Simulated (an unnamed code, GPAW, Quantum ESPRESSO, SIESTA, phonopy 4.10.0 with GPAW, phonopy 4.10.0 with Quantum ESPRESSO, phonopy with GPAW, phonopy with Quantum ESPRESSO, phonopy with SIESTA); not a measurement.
## Lithium (Im-3m): phonons from several programs

Wanted: supercells of Lithium (Im-3m) of one size, with several sources of forces.

Program: Quantum ESPRESSO 7.5. Level of theory: DFT PBE, scalar-relativistic, plane waves, PseudoDojo norm-conserving pseudopotentials (first level). Results are calculated unless marked as measured.

Most raw output is cut from this account.

**1. Set-up**

The structure is cubic, space group Im-3m (No. 229). Conventional cell: a = 3.509 Å, b = 3.509 Å, c = 3.509 Å, α = 90.00°, β = 90.00°, γ = 90.00°. Li has 8 Li at 3.04 Å nearest.

**2. A first look**

A cheap run with smearing and empty bands tells whether the crystal has a gap, which sets the smearing width and the k meshes later on.

This step: DFT PBE, scalar-relativistic, plane waves, PAW; PAW set soft_1 (unnamed code).

The input, input.yaml:

```yaml
crystal:
  lattice:
    - [1.75465, 1.75465, 1.75465]
    - [-1.75465, 1.75465, 1.75465]
    - [-1.75465, -1.75465, 1.75465]
  atoms:
    - { symbol: Li, position: [0.0, 0.0, 0.0] }
kpoints:
  mp_grid: { grid: [8, 8, 8] }
hamiltonian:
  xc: pbe
  pseudopotentials: { kind: paw, paw: { folder: soft_1 } }
scf:
  occupations: { method: gaussian, width: 0.1 }
output:
  forces: true
  stress: true
  eigenvalues: true
```

Command:

```bash
> dft run input.yaml --threads 4 --pin off --max-ram 9216MiB --backend cpu --events-out ev --progress --plain --runs-dir out
```

It took 0.24 s on 4 threads of Arm Neoverse V1, shared host; peak memory 0.23 GiB; 0.54 s of CPU time.

Worked out from the results:

| Quantity | Value |
| --- | --- |
| pressure | -0.7663 GPa |
| volume per atom | 21.61 Å³ |
| gap on the k-mesh | 0 eV |

No gap opens on this mesh, so smearing is kept; the start stands at -0.77 GPa.

**3. The level's own cell, Quantum ESPRESSO PBE**

A level has its own equilibrium cell, which is sought here; levels that aren't relaxed below take the first one's cell. Plane waves with PseudoDojo NC potentials: the basis doesn't move with the atoms and converges with the cutoff.

This step: DFT PBE, scalar-relativistic, plane waves, PseudoDojo norm-conserving pseudopotentials (Quantum ESPRESSO 7.5).

The input, relax.py:

```python
import os
import numpy as np
from ase.io import read, write
from ase.calculators.espresso import Espresso, EspressoProfile
from ase.constraints import FixSymmetry
from ase.optimize import BFGS
from ase.filters import FrechetCellFilter

def calculator(label):
    return Espresso(profile=EspressoProfile(command='mpirun -n 4 pw.x -nk 4', pseudo_dir=os.path.abspath('pseudo')), directory=label,
                    pseudopotentials={'Li': 'Li.upf'}, kpts=(18, 18, 18),
                    input_data=dict(ecutwfc=77.0, ecutrho=308.0, occupations='smearing', smearing='fd', degauss=0.00735, conv_thr=1e-10,
                                    mixing_beta=0.7, electron_maxstep=200, tprnfor=True, tstress=True))

atoms = read('POSCAR')
atoms.set_constraint(FixSymmetry(atoms, symprec=1e-3))
atoms.calc = calculator('relax')
opt = BFGS(FrechetCellFilter(atoms), trajectory='relax.traj')
if not opt.run(fmax=0.002, steps=80):
    raise RuntimeError('relaxation not converged')
print('cell', atoms.cell.cellpar().round(4), 'volume per atom', round(atoms.get_volume() / len(atoms), 4))
```

The input, POSCAR:

```
Li
 1.0000000000000000
     1.7546500000000000    1.7546500000000000    1.7546500000000000
    -1.7546500000000000    1.7546500000000000    1.7546500000000000
    -1.7546500000000000   -1.7546500000000000    1.7546500000000000
 Li 
   1
Direct
  0.0000000000000000  0.0000000000000000  0.0000000000000000
```

Command:

```bash
> python relax.py
```

Step by step:

```
step  energy less that of the first step (eV)  volume (Å³)
   1                                   0.0000        21.61
   2                                  -0.0005        21.51
   3                                  -0.0033        20.24
   4                                  -0.0033        20.29
```

```
conventional cell, symmetrised  before  after  change
                         a (Å)   3.509  3.436  -2.1 %
                         b (Å)   3.509  3.436  -2.1 %
                         c (Å)   3.509  3.436  -2.1 %
              volume (Å³/atom)   21.61  20.29  -6.1 %
```

The relaxed structure:

```
CELL_PARAMETERS angstrom
1.71822 1.71822 1.71822
-1.71822 1.71822 1.71822
-1.71822 -1.71822 1.71822
ATOMIC_POSITIONS crystal
Li 0.00000 0.00000 0.00000
```

Worked out from the results:

```yaml
volume_per_atom: 20.29 Å³
```

The cutoff is raised for this step, since the stress converges more slowly than the forces and a low one would shrink the cell.

**4. Displaced cells, Quantum ESPRESSO PBE (own cell)**

Moving one atom of a 3×3×3 supercell by 0.02 Å and reading all forces gives a row of force constants; symmetry keeps the number of cells small.

The input, forces.py:

```python
import os
import numpy as np
from ase.io import read, write
from ase.calculators.espresso import Espresso, EspressoProfile
from glob import glob

def calculator(label):
    return Espresso(profile=EspressoProfile(command='mpirun -n 4 pw.x -nk 4', pseudo_dir=os.path.abspath('pseudo')), directory=label,
                    pseudopotentials={'Li': 'Li.upf'}, kpts=(5, 5, 5),
                    input_data=dict(ecutwfc=66.0, ecutrho=264.0, occupations='smearing', smearing='fd', degauss=0.00735, conv_thr=1e-10,
                                    mixing_beta=0.7, electron_maxstep=200, tprnfor=True, tstress=False))

forces = []
for name in sorted(glob('POSCAR-*')):
    atoms = read(name, format='vasp')
    atoms.calc = calculator(name.replace('POSCAR', 'disp'))
    forces.append(atoms.get_forces())
    print(name, 'energy', round(atoms.get_potential_energy(), 6), 'eV  largest force', round(float(abs(forces[-1]).max()), 5), 'eV/A', flush=True)
np.save('forces.npy', np.array(forces))
```

The input, POSCAR:

```
Li
 1.0000000000000000
     1.7182177000000007    1.7182176999999990    1.7182177000000010
    -1.7182177000000010    1.7182176999999994    1.7182177000000012
    -1.7182177000000003   -1.7182176999999983    1.7182177000000003
 Li 
   1
Direct
  0.0000000000000000 -0.0000000000000000 -0.0000000000000000
```

The input, displace.py:

```python
import phonopy
from phonopy.interface.calculator import read_crystal_structure, write_supercells_with_displacements

cell, info = read_crystal_structure('POSCAR', interface_mode='vasp')
ph = phonopy.Phonopy(cell, supercell_matrix=[3, 3, 3], primitive_matrix='P')
ph.generate_displacements(distance=0.02)
write_supercells_with_displacements('vasp', ph.supercell, ph.supercells_with_displacements)
ph.save('phonopy_disp.yaml')
print(len(ph.supercells_with_displacements), 'displaced supercells of', len(ph.supercell), 'atoms')
```

Command:

```bash
> python displace.py
> python forces.py
```

The largest force component is 0.015 eV/Å.

**5. Force constants by phonopy, Quantum ESPRESSO PBE (own cell)**

Forces over shifts give the constants, symmetry fills in the rest, and the drift of the forces is removed so that the acoustic modes vanish at Γ. Only wavevectors that fit the supercell are exact.

The input, phonons.py:

```python
import numpy as np
import phonopy

ph = phonopy.load('phonopy_disp.yaml', produce_fc=False, is_nac=False)
f = np.load('forces.npy')
ph.forces = f - f.mean(axis=1, keepdims=True)
ph.produce_force_constants()
ph.symmetrize_force_constants()
ph.run_mesh([3, 3, 3], is_gamma_center=True)
for q, w, x in zip(ph.mesh.qpoints, ph.mesh.weights, ph.mesh.frequencies):
    print('q', np.round(q, 4), 'weight', w, 'THz', np.round(x, 3))
ph.run_mesh([15, 15, 15], is_gamma_center=True)
ph.run_thermal_properties(temperatures=[100, 300], cutoff_frequency=0.05)
for t, F, S, C in zip(*ph.thermal_properties.thermal_properties):
    print(f'T {t:.0f} K  F {F:.3f} kJ/mol  S {S:.3f} J/K/mol  Cv {C:.3f} J/K/mol')
```

Command:

```bash
> python phonons.py
```

Numbers from this step:

- share of modes beyond 3i cm⁻¹ on the dense interpolated mesh: 0.0091
- lowest frequency on the path: -40.90 cm⁻¹
- lowest mode on the q mesh (acoustic ones at the zone centre apart): 46.88 cm⁻¹

Frequencies (cm⁻¹) at each irreducible wavevector; negative means imaginary. Frequencies by wavevector:

```
       q (fractions)  star  mode 1  mode 2  mode 3
               0 0 0     1       0       0       0
          0.3333 0 0    12   46.88   165.2     282
    -0.3333 0.3333 0     8   143.6   291.4   291.4
0.3333 0.3333 0.3333     6   260.5   285.2   285.2
```

Phonopy, no LO-TO term. The phonon branches at the labelled points (cm⁻¹):

```
    point  branch 1  branch 2  branch 3
        Γ         0         0         0
  halfway       189       232       232
        H       331       331       331
  halfway       224       275       328
        N        88       176       338
  halfway       -31       144       221
        Γ         0         0         0
  halfway       125       125       258
        P       255       255       255
  halfway       173       304       304
        H       331       331       331
jump to P       255       255       255
  halfway       159       219       318
        N        88       176       338
```

The thermal lines of the log leave the imaginary modes out and are not taken as results.

The lowest mode on the 3×3×3 mesh, acoustic ones at Γ apart, lies at 47 cm⁻¹. Between the solved points the interpolation dips to 41i cm⁻¹, which a larger supercell would have to confirm.

**6. Forces on displaced supercells, GPAW PBE dzp**

Atomic orbitals (dzp) on a grid make a smaller and less complete basis than plane waves.

This step: DFT PBE, scalar-relativistic, numerical atomic orbitals (dzp), GPAW PAW setups (GPAW 26.7.0).

The input, forces.py:

```python
import os
import numpy as np
from ase.io import read, write
from gpaw import GPAW, FermiDirac
from glob import glob
from ase.parallel import parprint, world

def calculator(label):
    return GPAW(mode='lcao', basis='dzp', h=0.14, xc='PBE', kpts={'size': (5, 5, 5), 'gamma': True},
                occupations=FermiDirac(0.1), convergence={'density': 1e-7}, maxiter=200, txt=label + '.txt')

forces = []
for name in sorted(glob('POSCAR-*')):
    atoms = read(name, format='vasp')
    atoms.calc = calculator(name.replace('POSCAR', 'disp'))
    forces.append(atoms.get_forces())
    parprint(name, 'energy', round(atoms.get_potential_energy(), 6), 'eV  largest force', round(float(abs(forces[-1]).max()), 5), 'eV/A', flush=True)
if world.rank == 0:
    np.save('forces.npy', np.array(forces))
```

POSCAR is that of step 4.

displace.py is that of step 4.

Command:

```bash
> python displace.py
> mpirun -n 4 gpaw python forces.py
```

Worked out from the results:

| Property | Result |
| --- | --- |
| net force left over, by displaced cell | 4.50e-4 eV/Å |

The largest force component is 0.017 eV/Å.

**7. Force constants by phonopy, GPAW PBE dzp**

phonons.py is that of step 5.

Command:

```bash
> python phonons.py
```

Numbers from this step:

| Property | Result |
| --- | --- |
| share of modes beyond 3i cm⁻¹ on the dense interpolated mesh | 0.0013 |
| lowest frequency on the path | -20.04 cm⁻¹ |
| lowest mode on the q mesh (acoustic ones at the zone centre apart) | 77.37 cm⁻¹ |

Frequencies (cm⁻¹) at each irreducible wavevector; negative means imaginary. Frequencies by wavevector:

```
       q (fractions)  star  mode 1  mode 2  mode 3
               0 0 0     1       0       0       0
          0.3333 0 0    12   77.37   188.4   293.9
    -0.3333 0.3333 0     8     164   300.7   300.7
0.3333 0.3333 0.3333     6   273.6   300.1   300.1
```

Phonopy, no LO-TO term. Phonon branches along the path, in cm⁻¹:

```
    point  branch 1  branch 2  branch 3
        Γ         0         0         0
  halfway       204       249       249
        H       341       341       341
  halfway       241       291       338
        N       112       203       349
  halfway        42       163       233
        Γ         0         0         0
  halfway       140       140       273
        P       261       261       261
  halfway       196       315       315
        H       341       341       341
jump to P       261       261       261
  halfway       170       234       326
        N       112       203       349
```

The thermal lines of the log leave the imaginary modes out and are not taken as results.

The highest mode goes from 338 cm⁻¹ in the first level to 349 cm⁻¹ in the same cell. Between the solved points the interpolation dips to 20i cm⁻¹, which a larger supercell would have to confirm.

**8. Side by side: Quantum ESPRESSO PBE PseudoDojo 66 (own cell) and GPAW PBE dzp**

Modes are matched by rank at each shared wavevector, so modes of unlike symmetry can be paired where their order differs.

Worked out from the results:

| Item | Value |
| --- | --- |
| root-mean-square difference | 17.7 cm⁻¹ |
| largest difference | 30.49 cm⁻¹ |
| root-mean-square difference on the path | 15.6 cm⁻¹ |
| largest difference on the path | 72.8 cm⁻¹ |

Mode numbers are those of the first run; the acoustic modes at Γ are left out. Frequencies side by side, by row:

```
q (reciprocal lattice)  mode  Quantum ESPRESSO PBE PseudoDojo 66 (own cell) (cm⁻¹)  GPAW PBE dzp (cm⁻¹)
            0.3333 0 0     1                                                 46.88                77.37
            0.3333 0 0     2                                                 165.2                188.4
            0.3333 0 0     3                                                   282                293.9
      -0.3333 0.3333 0     1                                                 143.6                  164
      -0.3333 0.3333 0     2                                                 291.4                300.7
      -0.3333 0.3333 0     3                                                 291.4                300.7
  0.3333 0.3333 0.3333     1                                                 260.5                273.6
  0.3333 0.3333 0.3333     2                                                 285.2                300.1
  0.3333 0.3333 0.3333     3                                                 285.2                300.1
```

Lines: Quantum ESPRESSO PBE PseudoDojo 66 (own cell). Phonon branches along the path, in cm⁻¹:

(Unchanged from step 5.)

The same for GPAW PBE dzp:

```
point  branch 1  branch 2  branch 3
    Γ         0         0         0
    H       341       341       341
    N       112       203       349
    Γ         0         0         0
    P       261       261       261
    H       341       341       341
    P       261       261       261
    N       112       203       349
```

Differences on the mesh leave out the acoustic modes at Γ and count each listed wavevector once.

The largest difference on the solved modes is 30.5 cm⁻¹, 9.0 % of the first level's highest frequency, between 47 and 77 cm⁻¹ as paired by rank; along the path, away from Γ and branch by branch, the interpolated bands part by up to 73 cm⁻¹.

**9. Forces on displaced supercells, SIESTA PBE DZP**

Strictly confined atomic orbitals (DZP) keep the basis small; forces then carry an error of the basis and a ripple from the real-space grid.

This step: DFT PBE, numerical atomic orbitals (DZP), PseudoDojo norm-conserving pseudopotentials converted to PSML (SIESTA 5.4.2).

The input, forces.py:

```python
import os
import numpy as np
from ase.io import read, write
from ase.units import Rydberg
from ase.calculators.siesta import Siesta
from ase.calculators.siesta.parameters import Species
from glob import glob

def calculator(label):
    return Siesta(label='siesta', directory=label, command='mpirun -n 4 siesta < PREFIX.fdf > PREFIX.out', xc='PBE', basis_set='DZP',
                  energy_shift=0.01 * Rydberg, mesh_cutoff=800 * Rydberg, spin='non-polarized', pseudo_path=os.path.abspath('pseudo'), symlink_pseudos=True,
                  species=[Species(symbol=e, basis_set='DZP', pseudopotential=e + '.psml') for e in ['Li']],
                  fdf_arguments={'kgrid.MonkhorstPack': ['5 0 0 0.0', '0 5 0 0.0', '0 0 5 0.0'], 'SCF.DM.Tolerance': 1e-6, 'MaxSCFIterations': 200, 'SCF.MustConverge': True,
                                 'ElectronicTemperature': '0.1 eV', 'SCF.Mixer.Weight': 0.2, 'SCF.Mixer.History': 8, 'Diag.ParallelOverK': True, 'PAO.Polarization.NonPerturbative': True,
                                 'Grid.CellSampling': ['0.5 0.5 0.0', '0.5 0.0 0.5', '0.0 0.5 0.5']})

forces = []
for name in sorted(glob('POSCAR-*')):
    atoms = read(name, format='vasp')
    atoms.calc = calculator(name.replace('POSCAR', 'disp'))
    forces.append(atoms.get_forces())
    print(name, 'energy', round(atoms.get_potential_energy(), 6), 'eV  largest force', round(float(abs(forces[-1]).max()), 5), 'eV/A', flush=True)
np.save('forces.npy', np.array(forces))
```

POSCAR is that of step 6.

displace.py is that of step 6.

Command:

```bash
> python displace.py
> python forces.py
```

Numbers from this step:

| Property | Result |
| --- | --- |
| net force left over, by displaced cell | 2.00e-5 eV/Å |

The largest force component is 0.017 eV/Å.

(Continued in part 2 of 2.)

[Host names and launcher messages were left out of these logs when they were recorded.]

[Logs are printed without paths, hosts, clocks, repeated set-up lines and the standing remarks that a program may print on its own settings, such as how far it seeks lower states.]

[Hosts, paths, dates, database ids (printed as entryN), source tags and the programs' standing remarks are cut or masked in the printed files.]
